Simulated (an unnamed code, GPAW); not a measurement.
# MgHg2P2 (model structure): optical spectrum from first principles, part 3 of 3

Aim: the dielectric function of MgHg2P2 (model structure), and the optical constants that follow from it. The structure is a model built here, which may or may not match a known phase. It was built so: All Ca replaced by Mg and Cd replaced by Hg in the P-3m1 structure of CaCd2P2. The cell is first relaxed with the unnamed code.

GPAW 26.7.0; DFT, PBE, plane-wave PAW (GPAW data sets), scalar-relativistic, RPA, optical limit.

So far. Step 3 (Ground state): There are states at the Fermi level within the smearing, so the occupations stay smeared and the carriers get a Drude term.

**5. Dielectric function, RPA**

Local fields let the induced charge screen the field inside the cell, which as a rule lowers ε, most along directions where the density is uneven.

This step: DFT, PBE, plane-wave PAW (GPAW data sets), scalar-relativistic, RPA, optical limit (GPAW 26.7.0).

The input, df.py:

```python
from gpaw.response.df import DielectricFunction

df = DielectricFunction('full.gpw', frequencies={'type': 'nonlinear', 'domega0': 0.03, 'omega2': 8},
                        ecut=60,
                        eta=0.2,
                        nbands=64,
                        rate=0.1,
                        txt='df.txt')
for direction in ['x', 'z']:
    df.get_dielectric_function(xc='RPA', direction=direction, filename=f'df_{direction}.csv')
```

Run with:

```console
$ OMP_NUM_THREADS=1 python df.py
```

Numbers of over 12 decimals in the logs are rounded to 6 here.

Output:

```text
Using integrator: PointIntegrator
NonLinearFrequencyDescriptor(from 0.000 to 100.485 eV, 541 points)
Nonperiodic BCs:  [False False False]
Using integrator: PointIntegrator
NonLinearFrequencyDescriptor(from 0.000 to 100.485 eV, 541 points)
Nonperiodic BCs:  [False False False]
Using integrator: PointIntegrator

Calculating chi0 body with:
    Ground state adapter containing:
    Number of spins: 1
    Number of kpoints: 405
    Number of irreducible kpoints: 50
    Number of completely occupied states: 24
    Number of partially occupied states: 29

    Linear response parametrization:
    q_c: [0.0, 0.0, 0.0]
    Number of frequency points: 541
    Planewave cutoff: 60.0
    Number of bands: 64
    Number of planewaves: 111
    Broadening (eta): 0.2

Integrating chi0 body.

Symmetries of q_c:
    Direct symmetries (Uq -> q): 12
    Indirect symmetries (TUq -> q): 0
In total 12 allowed symmetries.

50 groups of equivalent kpoints. 87.654321% reduction.

Integral kind: spectral function

Calculating chi0 optical extensions with:
    Ground state adapter containing:
    Number of spins: 1
    Number of kpoints: 405
    Number of irreducible kpoints: 50
    Number of completely occupied states: 24
    Number of partially occupied states: 29

    Linear response parametrization:
    Number of frequency points: 541
    Planewave cutoff: 60.0
    Number of bands: 64
    Number of planewaves: 111
    Broadening (eta): 0.2
Integrating chi0 head and wings.

Symmetries of q_c:
    Direct symmetries (Uq -> q): 12
    Indirect symmetries (TUq -> q): 0
In total 12 allowed symmetries.

50 groups of equivalent kpoints. 87.654321% reduction.

Integral kind: spectral function wings

Calculating drude chi0 with:
    Number of frequency points:541
    Plasma frequency decay rate: 0.1 eV

    Ground state adapter containing:
    Number of spins: 1
    Number of kpoints: 405
    Number of irreducible kpoints: 50
    Number of completely occupied states: 24
    Number of partially occupied states: 29

Symmetries of q_c:
    Direct symmetries (Uq -> q): 12
    Indirect symmetries (TUq -> q): 0
In total 12 allowed symmetries.

50 groups of equivalent kpoints. 87.654321% reduction.

Integral kind: intraband
Plasma frequency:
[[1.33+0.j 0.  +0.j 0.  +0.j]
 [0.  -0.j 1.33+0.j 0.  -0.j]
 [0.  +0.j 0.  +0.j 2.11+0.j]]
```

Sum at mesh points, not converged in k. Im ε against photon energy; read off at these points:

```
photon energy (eV)  E ∥ x  E ∥ z
               0.5   22.6   10.9
               1.0   12.0   10.7
               1.5   13.1   24.6
               2.0   19.3   23.0
               2.5   17.3   15.4
               3.0   13.2   11.4
               3.5   12.6   9.44
               4.0   10.8   8.20
               4.5   10.0   7.97
               5.0   7.86   8.30
               5.5   6.50   6.84
               6.0   5.16   5.14
               6.5   3.80   4.01
               7.0   3.15   3.08
               7.5   2.90   2.88
               8.0   2.46   2.51
               8.5   2.08   2.33
               9.0   2.05   1.75
               9.5   1.82   1.43
              10.0   1.40   1.21
              10.5   1.04   1.05
              11.0  0.994  0.906
              11.5  0.947  0.868
              12.0  0.801  0.844
              12.5  0.723  0.785
              13.0  0.664  0.775
              13.5  0.637  0.805
              14.0  0.638  0.709
              14.5  0.595  0.656
              15.0  0.569  0.598
              15.5  0.506  0.575
              16.0  0.452  0.551
              16.5  0.436  0.477
              17.0  0.427  0.452
              17.5  0.402  0.426
              18.0  0.400  0.418
              18.5  0.395  0.400
              19.0  0.393  0.399
              19.5  0.372  0.400
              20.0  0.344  0.362
              20.5  0.340  0.336
```

Values under 1 per cm are given as 1; sum at mesh points, not converged in k. The absorption coefficient by photon energy:

```csv
photon energy (eV),E ∥ x (1/cm),E ∥ z (1/cm)
0.492,1.2e5,77158
1.010,1.6e5,1.2e5
1.486,2.4e5,3.9e5
1.985,4.8e5,6.1e5
2.508,6.6e5,7.3e5
3.018,7.3e5,7.4e5
3.510,8.7e5,8.2e5
3.980,9.8e5,8.0e5
4.516,1.1e6,9.1e5
4.981,1.2e6,1.1e6
5.515,1.3e6,1.3e6
6.021,1.3e6,1.3e6
6.494,1.3e6,1.3e6
6.985,1.3e6,1.2e6
7.496,1.2e6,1.2e6
8.026,1.2e6,1.2e6
8.516,1.2e6,1.3e6
9.023,1.2e6,1.2e6
9.483,1.3e6,1.2e6
10.026,1.3e6,1.1e6
10.519,1.1e6,1.1e6
11.029,1.1e6,1.0e6
11.479,1.1e6,9.7e5
12.023,1.0e6,9.0e5
12.504,9.6e5,8.8e5
13.000,8.9e5,8.5e5
13.512,8.4e5,8.9e5
14.040,8.4e5,8.7e5
14.493,8.1e5,8.2e5
14.960,7.9e5,7.9e5
15.536,7.3e5,7.5e5
16.031,6.6e5,7.4e5
16.541,6.2e5,6.7e5
16.959,6.0e5,6.4e5
17.496,5.7e5,5.9e5
18.049,5.6e5,5.8e5
18.504,5.6e5,5.6e5
18.969,5.6e5,5.6e5
19.447,5.6e5,5.8e5
20.061,5.1e5,5.3e5
20.438,5.1e5,5.1e5
```

Sum at mesh points, not converged in k. Loss function −Im 1/ε at q → 0 against energy loss; read off at these points:

```csv
energy loss (eV),E ∥ x,E ∥ z
0.50,0.0313,0.0467
1.00,0.0437,0.0209
1.50,0.0339,0.0293
2.00,0.0401,0.0415
2.50,0.0544,0.0644
3.00,0.0741,0.0877
3.50,0.0788,0.104
4.00,0.0918,0.122
4.50,0.0960,0.125
5.00,0.114,0.115
5.50,0.125,0.125
6.00,0.148,0.152
6.50,0.166,0.180
7.00,0.207,0.212
7.50,0.249,0.252
8.00,0.271,0.281
8.50,0.323,0.299
9.00,0.364,0.343
9.50,0.370,0.410
10.00,0.375,0.507
10.50,0.533,0.641
11.00,0.662,0.788
11.50,0.763,0.945
12.00,0.897,1.11
12.50,1.13,1.22
13.00,1.36,1.28
13.50,1.53,1.24
14.00,1.55,1.40
14.50,1.68,1.52
15.00,1.75,1.64
15.50,1.94,1.66
15.93,2.03,1.67
16.00,2.01,1.68
16.50,1.91,1.84
17.00,1.73,1.73
17.50,1.67,1.57
18.00,1.51,1.51
18.50,1.42,1.36
19.00,1.35,1.28
19.50,1.36,1.28
20.00,1.22,1.25
20.50,1.16,1.15
```

Sum at mesh points, not converged in k. Reflectivity at normal incidence against photon energy; read off at these points:

```csv
photon energy (eV),E ∥ x (%),E ∥ z (%)
0.50,50.8,38.6
1.00,40.3,43.8
1.50,42.8,52.2
2.00,48.1,52.9
2.50,47.8,51.1
3.00,44.5,45.1
3.50,45.1,44.2
4.00,45.4,38.3
4.50,46.8,38.2
5.00,47.2,44.3
5.50,48.2,47.0
5.66,48.8,48.3
6.00,47.4,46.5
6.39,50.3,46.5
6.50,49.9,46.1
7.00,46.5,46.3
7.50,42.1,41.9
8.00,43.1,41.4
8.50,41.2,41.1
9.00,37.4,43.3
9.50,40.1,42.6
10.00,45.6,40.4
10.10,46.1,40.2
10.50,42.6,37.0
11.00,37.6,34.9
11.50,34.6,30.2
12.00,34.8,24.4
12.50,30.6,22.7
13.00,26.8,19.5
13.50,22.6,18.3
14.00,20.7,19.5
14.50,19.1,17.2
15.00,17.6,15.8
15.50,16.8,14.0
16.00,14.1,13.1
16.50,12.0,12.6
17.00,10.0,10.4
17.50,9.07,8.58
18.00,7.81,7.96
18.50,7.10,6.76
19.00,6.63,6.12
19.50,6.58,6.19
20.00,5.63,5.83
20.50,5.27,5.17
```

Sum at mesh points, not converged in k. Table of Im ε, E ∥ x by photon energy; read off at these points:

```
photon energy (eV)  without local fields  with local fields
               0.5                  23.1               22.6
               1.0                  12.8               12.0
               1.5                  15.3               13.1
               2.0                  22.3               19.3
               2.5                  19.4               17.3
               3.0                  14.5               13.2
               3.5                  14.6               12.6
               4.0                  12.8               10.8
               4.5                  11.1               10.0
               5.0                  8.77               7.86
               5.5                  7.03               6.50
               6.0                  5.60               5.16
               6.5                  3.83               3.80
               7.0                  3.23               3.15
               7.5                  2.99               2.90
               8.0                  2.48               2.46
               8.5                  2.09               2.08
               9.0                  1.98               2.05
               9.5                  1.56               1.82
              10.0                  1.14               1.40
              10.5                 0.968               1.04
              11.0                 0.963              0.994
              11.5                 0.927              0.947
              12.0                 0.784              0.801
              12.5                 0.710              0.723
              13.0                 0.649              0.664
              13.5                 0.633              0.637
              14.0                 0.634              0.638
              14.5                 0.597              0.595
              15.0                 0.530              0.569
              15.5                 0.468              0.506
              16.0                 0.419              0.452
              16.5                 0.414              0.436
              17.0                 0.402              0.427
              17.5                 0.375              0.402
              18.0                 0.385              0.400
              18.5                 0.386              0.395
              19.0                 0.381              0.393
              19.5                 0.329              0.372
              20.0                 0.306              0.344
              20.5                 0.294              0.340
```

From ε follow the optical constants at some laser and lamp lines:

```csv
wavelength (nm),n x,k x,R (%) x,1/α x,n z,k z,R (%) z,1/α z
1064,3.98,1.450,40.8,58 nm,5.02,1.374,47.3,62 nm
800,4.18,1.604,43.1,40 nm,4.53,2.645,51.8,24 nm
450,2.91,2.534,46.4,14 nm,2.42,2.589,47.4,14 nm
405,2.75,2.368,44.1,14 nm,2.32,2.398,44.7,13 nm
365,2.65,2.428,44.8,12 nm,2.16,2.372,44.7,12 nm
248,1.67,2.349,47.2,8.4 nm,1.83,2.266,44.3,8.7 nm
193,1.00,2.010,50.2,7.6 nm,1.07,1.913,46.2,8.0 nm
```

In reflection the computed colour is light grey: x = 0.317, y = 0.337, luminous reflectivity 50 %.

**6. What came out**

At this level (PBE, RPA) MgHg2P2 is a metal. The mesh is too coarse to trust the carriers' weight, the reflectivity or the colour to better than tens of per cent. The cell grew by 23.1 % in volume. In reflection the computed colour is light grey: x = 0.317, y = 0.337, luminous reflectivity 50 %. The carriers' damping of 0.1 eV is typed, not computed; it shapes the response at the lowest energies. Spin-orbit coupling is left out although heavy atoms are present. The curves end at 21 eV, about where the summed bands run out. The cell grew by 23 % in the relaxation, which can come from the guessed start or, where layers or molecules are weakly bound, from the missing dispersion term; a larger cell lowers ε. In this version of GPAW the matrix elements of the optical limit are incomplete, which can lower ε − 1 by up to a tenth where first-row anions or d states rule, and shift it by more in d metals. GPAW's carrier term has the form −ωp²/(ω + i·rate)², which damps like twice the rate and fails at low energy, so the curves leave the lowest energies out. The sum runs over mesh points 0.19 Å⁻¹ apart with no interpolation, so peaks are partly noise of the mesh, and the Drude plasma energy, a sum over the Fermi surface, isn't converged.

[Machine, clock and banner lines and Python warnings are left out of the logs.]

[Logs are printed without paths, hosts, clocks, repeated set-up lines and the standing remarks that a program may print on its own settings, such as how far it seeks lower states.]

[Hosts, paths, dates, database ids (printed as entryN), source tags and the programs' standing remarks are cut or masked in the printed files.]
